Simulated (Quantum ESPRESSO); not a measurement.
# BaO (Fm-3m): a volume series of phonon spectra, part 3 of 9

Aim: how the vibrations of BaO shift with volume, and the expansion that follows.

Quantum ESPRESSO 7.5; DFT LDA, scalar-relativistic, plane waves, GBRV ultrasoft pseudopotentials.

So far. Step 2 (Probe on a coarse mesh): The start is under -1.8 GPa at this level and looks like an insulator or semiconductor on this mesh. Step 3 (Relaxation): After the last step pw.x solved the final cell once more on a basis chosen for it, which moves the energy without moving the atoms.

The database entry behind the starting cell differs from later determinations by our own check (about 0.7 % short), so it need not match the best structure at ambient conditions.

## (4) Self-consistent run

A tight ground state at this cell gives the energy of this member; its pressure is the stress at this cutoff, which can carry an offset from the finite basis.

The input, scf.in:

```
&CONTROL
  calculation = 'scf'
  prefix      = 'x'
  outdir      = './tmp'
  pseudo_dir  = './pseudo'
  tprnfor     = .true.
  tstress     = .true.
/
&SYSTEM
  ibrav       = 0
  nat         = 2
  ntyp        = 2
  ecutwfc     = 45.0
  ecutrho     = 270.0
  occupations = 'fixed'
  nbnd        = 10
/
&ELECTRONS
  conv_thr         = 1.0d-12
  mixing_beta      = 0.7
  electron_maxstep = 100
/
ATOMIC_SPECIES
 Ba    137.3270  Ba.upf
 O      15.9990  O.upf
CELL_PARAMETERS angstrom
     0.000000000    2.729157057    2.729157057
     2.729157057    0.000000000    2.729157057
     2.729157057    2.729157057    0.000000000
ATOMIC_POSITIONS crystal
 Ba     0.000000000   0.000000000   0.000000000
 O      0.500000000   0.500000000   0.500000000
K_POINTS automatic
 8 8 8 0 0 0
```

Command:

```bash
$ OMP_NUM_THREADS=1 mpirun -n 8 pw.x -nk 8 -in scf.in > scf.out
```

The log of the run:

```text
[banner, memory and clock lines left out]
Program PWSCF v.7.5

     Message from routine setup:
     using ibrav=0 with symmetry is DISCOURAGED, use correct ibrav instead

     G-vector sticks info

     bravais-lattice index     =            0
     lattice parameter (alat)  =       7.2936  a.u.
     unit-cell volume          =     274.3546 (a.u.)^3
     number of atoms/cell      =            2
     number of atomic types    =            2
     number of electrons       =        16.00
     number of Kohn-Sham states=           10
     kinetic-energy cutoff     =      45.0000  Ry
     charge density cutoff     =     270.0000  Ry
     scf convergence threshold =      1.0E-12
     mixing beta               =       0.7000
     number of iterations used =            8  plain     mixing
     Exchange-correlation= SLA  PZ   NOGX NOGC
                           (   1   1   0   0   0   0   0)

     celldm(1)=   7.293608  celldm(2)=   0.000000  celldm(3)=   0.000000
     celldm(4)=   0.000000  celldm(5)=   0.000000  celldm(6)=   0.000000

     crystal axes: (cart. coord. in units of alat)
               a(1) = (   0.000000   0.707107   0.707107 )
               a(2) = (   0.707107   0.000000   0.707107 )
               a(3) = (   0.707107   0.707107   0.000000 )

     reciprocal axes: (cart. coord. in units 2 pi/alat)
               b(1) = ( -0.707107  0.707107  0.707107 )
               b(2) = (  0.707107 -0.707107  0.707107 )
               b(3) = (  0.707107  0.707107 -0.707107 )

     PseudoPot. # 1 for Ba read from file:
     ./pseudo/Ba.upf
     Pseudo is Ultrasoft + core correction, Zval = 10.0
     Using radial grid of  907 points,  7 beta functions with:
                l(1) =   0
                l(2) =   0
                l(3) =   1
                l(4) =   1
                l(5) =   2
                l(6) =   2
                l(7) =   3
     Q(r) pseudized with  6 coefficients,  rinner =    1.700   1.700   1.700
                                                       1.700   1.700   1.700
                                                       1.700

     PseudoPot. # 2 for O  read from file:
     ./pseudo/O.upf
     Pseudo is Ultrasoft + core correction, Zval =  6.0
     Using radial grid of  737 points,  5 beta functions with:
                l(1) =   0
                l(2) =   0
                l(3) =   1
                l(4) =   1
                l(5) =   2
     Q(r) pseudized with  8 coefficients,  rinner =    0.900   0.900   0.900
                                                       0.900   0.900

     atomic species   valence    mass     pseudopotential
     Ba               10.00   137.32700     Ba( 1.00)
     O                 6.00    15.99900     O ( 1.00)

     48 Sym. Ops., with inversion, found

   Cartesian axes

     site n.     atom                  positions (alat units)
         1        Ba     tau(   1) = (   0.0000000   0.0000000   0.0000000  )
         2        O      tau(   2) = (   0.7071068   0.7071068   0.7071068  )

     number of k points=    29
                       cart. coord. in units 2pi/alat
        k(    1) = (   0.0000000   0.0000000   0.0000000), wk =   0.0039062
        k(    2) = (   0.0883883   0.0883883  -0.0883883), wk =   0.0312500
        k(    3) = (   0.1767767   0.1767767  -0.1767767), wk =   0.0312500
        k(    4) = (   0.2651650   0.2651650  -0.2651650), wk =   0.0312500
        k(    5) = (  -0.3535534  -0.3535534   0.3535534), wk =   0.0156250
        k(    6) = (   0.1767767   0.0000000   0.0000000), wk =   0.0234375
        k(    7) = (   0.2651650   0.0883883  -0.0883883), wk =   0.0937500
        k(    8) = (   0.3535534   0.1767767  -0.1767767), wk =   0.0937500
        k(    9) = (  -0.2651650  -0.4419417   0.4419417), wk =   0.0937500
        k(   10) = (  -0.1767767  -0.3535534   0.3535534), wk =   0.0937500
        k(   11) = (  -0.0883883  -0.2651650   0.2651650), wk =   0.0937500
        k(   12) = (   0.0000000  -0.1767767   0.1767767), wk =   0.0468750
        k(   13) = (   0.3535534   0.0000000   0.0000000), wk =   0.0234375
        k(   14) = (   0.4419417   0.0883883  -0.0883883), wk =   0.0937500
        k(   15) = (  -0.1767767  -0.5303301   0.5303301), wk =   0.0937500
        k(   16) = (  -0.0883883  -0.4419417   0.4419417), wk =   0.0937500
[...]
k(   22) = (   0.3535534   0.1767767   0.0000000), wk =   0.0937500
        k(   23) = (  -0.2651650  -0.4419417   0.6187184), wk =   0.1875000
        k(   24) = (  -0.1767767  -0.3535534   0.5303301), wk =   0.0937500
        k(   25) = (  -0.1767767  -0.5303301   0.7071068), wk =   0.0937500
        k(   26) = (  -0.0883883  -0.4419417   0.6187184), wk =   0.1875000
        k(   27) = (   0.0000000  -0.3535534   0.5303301), wk =   0.0937500
        k(   28) = (  -0.7071068   0.1767767  -0.0000000), wk =   0.0468750
        k(   29) = (  -0.7071068   0.3535534   0.0000000), wk =   0.0234375

     Dense  grid:    20395 G-vectors     FFT dimensions: (  40,  40,  40)

     Smooth grid:    11191 G-vectors     FFT dimensions: (  32,  32,  32)

     Check: negative core charge=   -0.000002

     Initial potential from superposition of free atoms

     starting charge      15.9873, renormalised to      16.0000

     negative rho (up, down):  9.681E-02 0.000E+00
     Starting wfcs are   17 randomized atomic wfcs

     per-process dynamical memory:    26.3 Mb

     Self-consistent Calculation

     iteration #  1     ecut=    45.00 Ry     beta= 0.70
     Davidson diagonalization with overlap
     ethr =  1.00E-02,  avg # of iterations =  2.0

     negative rho (up, down):  9.219E-02 0.000E+00

     total energy              =    -102.49267988 Ry
     estimated scf accuracy    <       0.70096979 Ry

     iteration #  2     ecut=    45.00 Ry     beta= 0.70
     Davidson diagonalization with overlap
     ethr =  4.38E-03,  avg # of iterations =  4.0

     negative rho (up, down):  8.879E-02 0.000E+00

     total energy              =    -102.21385230 Ry
     estimated scf accuracy    <       3.71931294 Ry

     iteration #  3     ecut=    45.00 Ry     beta= 0.70
     Davidson diagonalization with overlap
     ethr =  4.38E-03,  avg # of iterations =  3.0

     negative rho (up, down):  8.858E-02 0.000E+00

     total energy              =    -102.87635929 Ry
     estimated scf accuracy    <       0.03653789 Ry

     iteration #  4     ecut=    45.00 Ry     beta= 0.70
     Davidson diagonalization with overlap
     ethr =  2.28E-04,  avg # of iterations =  1.5

     negative rho (up, down):  8.837E-02 0.000E+00

     total energy              =    -102.86813147 Ry
[...]
estimated scf accuracy    <       0.00000377 Ry

     iteration #  9     ecut=    45.00 Ry     beta= 0.70
     Davidson diagonalization with overlap
     ethr =  2.35E-08,  avg # of iterations =  1.1

     negative rho (up, down):  8.876E-02 0.000E+00

     total energy              =    -102.87307377 Ry
     estimated scf accuracy    <       0.00000124 Ry

     iteration # 10     ecut=    45.00 Ry     beta= 0.70
     Davidson diagonalization with overlap
     ethr =  7.73E-09,  avg # of iterations =  2.0

     negative rho (up, down):  8.876E-02 0.000E+00

     total energy              =    -102.87307406 Ry
     estimated scf accuracy    <       0.00000003 Ry

     iteration # 11     ecut=    45.00 Ry     beta= 0.70
     Davidson diagonalization with overlap
     ethr =  2.17E-10,  avg # of iterations =  2.0

     negative rho (up, down):  8.876E-02 0.000E+00

     total energy              =    -102.87307406 Ry
     estimated scf accuracy    <          6.7E-09 Ry

     iteration # 12     ecut=    45.00 Ry     beta= 0.70
     Davidson diagonalization with overlap
     ethr =  4.19E-11,  avg # of iterations =  2.2

     negative rho (up, down):  8.876E-02 0.000E+00

     total energy              =    -102.87307406 Ry
     estimated scf accuracy    <          8.4E-10 Ry

     iteration # 13     ecut=    45.00 Ry     beta= 0.70
     Davidson diagonalization with overlap
     ethr =  5.23E-12,  avg # of iterations =  1.4

     negative rho (up, down):  8.876E-02 0.000E+00

     total energy              =    -102.87307406 Ry
     estimated scf accuracy    <          9.5E-11 Ry

     iteration # 14     ecut=    45.00 Ry     beta= 0.70
     Davidson diagonalization with overlap
     ethr =  5.97E-13,  avg # of iterations =  2.0

     negative rho (up, down):  8.876E-02 0.000E+00

     total energy              =    -102.87307406 Ry
     estimated scf accuracy    <          1.8E-11 Ry

     iteration # 15     ecut=    45.00 Ry     beta= 0.70
     Davidson diagonalization with overlap
     ethr =  1.14E-13,  avg # of iterations =  1.3

     negative rho (up, down):  8.876E-02 0.000E+00

     total energy              =    -102.87307406 Ry
     estimated scf accuracy    <          1.5E-11 Ry

     iteration # 16     ecut=    45.00 Ry     beta= 0.70
     Davidson diagonalization with overlap
     ethr =  1.00E-13,  avg # of iterations =  2.0

     negative rho (up, down):  8.876E-02 0.000E+00

     End of self-consistent calculation

          k = 0.0000 0.0000 0.0000 (  1411 PWs)   bands (ev):

   -16.8399  -5.8909  -1.1996  -1.1996  -1.1996   8.3581   8.3581   8.3581
    12.4572  13.5636

          k = 0.0884 0.0884-0.0884 (  1411 PWs)   bands (ev):

   -16.7958  -6.0232  -1.2335  -1.2199  -1.2199   8.0157   8.1551   8.1551
    13.0965  13.3558

          k = 0.1768 0.1768-0.1768 (  1396 PWs)   bands (ev):

   -16.6861  -6.3425  -1.3092  -1.2673  -1.2673   7.3750   7.7201   7.7201
    13.1800  14.6190

          k = 0.2652 0.2652-0.2652 (  1410 PWs)   bands (ev):

   -16.5716  -6.6619  -1.3769  -1.3129  -1.3129   6.8590   7.3415   7.3415
    13.5334  15.6348

          k =-0.3536-0.3536 0.3536 (  1404 PWs)   bands (ev):

   -16.5225  -6.7943  -1.4029  -1.3312  -1.3312   6.6665   7.1972   7.1972
    13.8216  16.2430

          k = 0.1768 0.0000 0.0000 (  1411 PWs)   bands (ev):

   -16.7815  -6.0446  -1.3079  -1.3079  -1.1448   7.6521   8.3489   8.3489
    12.7793  13.1644

          k = 0.2652 0.0884-0.0884 (  1390 PWs)   bands (ev):

   -16.6945  -6.2520  -1.4109  -1.4021  -1.2339   7.2938   8.0841   8.1644
    12.4914  14.0552

          k = 0.3536 0.1768-0.1768 (  1397 PWs)   bands (ev):

   -16.5820  -6.5284  -1.4783  -1.4485  -1.4267   7.1374   7.5901   7.7654
    12.8639  14.9114

          k =-0.2652-0.4419 0.4419 (  1409 PWs)   bands (ev):

   -16.5106  -6.7069  -1.6213  -1.4628  -1.4218   7.0023   7.4109   7.4355
    13.6062  15.0519

          k =-0.1768-0.3536 0.3536 (  1407 PWs)   bands (ev):

   -16.5265  -6.6785  -1.7019  -1.3873  -1.3367   6.9092   7.2654   7.7260
    13.6478  15.1131

          k =-0.0884-0.2652 0.2652 (  1393 PWs)   bands (ev):

   -16.6191  -6.4644  -1.6264  -1.2883  -1.2410   7.0948   7.3890   8.1210
    13.1183  14.7858

          k = 0.0000-0.1768 0.1768 (  1392 PWs)   bands (ev):

   -16.7301  -6.1950  -1.4283  -1.2220  -1.1917   7.5247   7.7416   8.3287
    12.9986  13.8061

          k = 0.3536 0.0000 0.0000 (  1387 PWs)   bands (ev):

   -16.6398  -6.2537  -1.5588  -1.5588  -1.5025   7.3635   8.4106   8.4106
    11.6666  14.1940

          k = 0.4419 0.0884-0.0884 (  1398 PWs)   bands (ev):

   -16.5518  -6.3528  -1.8976  -1.6567  -1.6491   7.6597   8.2017   8.2844
    11.6074  14.9444

          k =-0.1768-0.5303 0.5303 (  1406 PWs)   bands (ev):

   -16.4814  -6.4831  -2.2033  -1.6523  -1.6271   7.7031   7.9214   8.0529
    12.3394  15.2179

          k =-0.0884-0.4419 0.4419 (  1400 PWs)   bands (ev):

   -16.4724  -6.5621  -2.2648  -1.5465  -1.5031   7.2778   7.5489   8.3648
[...]
k = 0.0000-0.3536 0.3536 (  1388 PWs)   bands (ev):

[...]
k = 0.5303-0.0000 0.0000 (  1395 PWs)   bands (ev):

[...]
k =-0.0884-0.6187 0.6187 (  1388 PWs)   bands (ev):

[...]
k = 0.0000-0.5303 0.5303 (  1408 PWs)   bands (ev):

[...]
k =-0.7071 0.0000 0.0000 (  1388 PWs)   bands (ev):

[...]
k = 0.3536 0.1768 0.0000 (  1389 PWs)   bands (ev):

   -16.6068  -6.3920  -1.7052  -1.4633  -1.3579   7.2617   7.7072   8.3774
    12.3182  14.6452

          k =-0.2652-0.4419 0.6187 (  1395 PWs)   bands (ev):

   -16.5161  -6.5364  -1.9192  -1.7459  -1.3196   7.2644   7.5518   8.2360
    12.8444  14.8639

          k =-0.1768-0.3536 0.5303 (  1408 PWs)   bands (ev):

   -16.4777  -6.5978  -1.9421  -1.9210  -1.3054   7.1453   7.8505   7.9125
    13.6494  14.1829

          k =-0.1768-0.5303 0.7071 (  1387 PWs)   bands (ev):

   -16.4852  -6.3576  -2.3094  -1.9647  -1.5129   7.8562   8.1493   8.5160
    11.6670  15.3181

          k =-0.0884-0.4419 0.6187 (  1402 PWs)   bands (ev):

   -16.4465  -6.4053  -2.4909  -2.1139  -1.3663   7.4707   8.3809   8.5186
    12.4934  14.5728

          k = 0.0000-0.3536 0.5303 (  1394 PWs)   bands (ev):

   -16.4596  -6.4810  -2.3399  -2.0232  -1.2858   7.2530   7.9816   8.5807
    13.4602  13.7954

          k =-0.7071 0.1768-0.0000 (  1400 PWs)   bands (ev):

   -16.4355  -6.2497  -2.8100  -2.0676  -1.5764   7.9634   8.5928   8.8323
    11.4337  15.6220

          k =-0.7071 0.3536 0.0000 (  1424 PWs)   bands (ev):

   -16.4320  -6.3648  -2.4589  -2.4589  -1.2548   7.3507   8.6635   8.6635
    13.3288  13.3288

     highest occupied, lowest unoccupied level (ev):     8.9180   10.6510

!    total energy              =    -102.87307406 Ry
     estimated scf accuracy    <          6.5E-13 Ry

     The total energy is the sum of the following terms:
     one-electron contribution =      -8.79281932 Ry
     hartree contribution      =      14.12938808 Ry
     xc contribution           =     -35.08024351 Ry
     ewald contribution        =     -73.12939931 Ry

     convergence has been achieved in  16 iterations

     negative rho (up, down):  8.876E-02 0.000E+00

     Forces acting on atoms (cartesian axes, Ry/au):

     atom    1 type  1   force =    -0.00000000    0.00000000    0.00000000
     atom    2 type  2   force =    -0.00000000    0.00000000   -0.00000000

     Total force =     0.000000     Total SCF correction =     0.000000

     Computing stress (Cartesian axis) and pressure

     negative rho (up, down):  8.876E-02 0.000E+00
          total   stress  (Ry/bohr**3)                   (kbar)     P=        0.08
   0.00000055   0.00000000   0.00000000            0.08        0.00        0.00
   0.00000000   0.00000055   0.00000000            0.00        0.08        0.00
   0.00000000   0.00000000   0.00000055            0.00        0.00        0.08

     XML data file, charge density, pseudopotentials, collected wavefunctions
```

Run time: 3 s. Hardware: 8 MPI ranks of Arm Neoverse V1, shared host.

On a basis chosen for the relaxed cell the pressure is 0.008 GPa, small enough for phonons.

[end of part 3 of 9]

[Logs are printed without paths, hosts, clocks, repeated set-up lines and the standing remarks that a program may print on its own settings, such as how far it seeks lower states.]

[Hosts, paths, dates, database ids (printed as entryN), source tags and the programs' standing remarks are cut or masked in the printed files.]

[A step with changed settings may run another functional than the one named; its input shows which.]

[Of the runs on displaced cells, only some may be shown.]
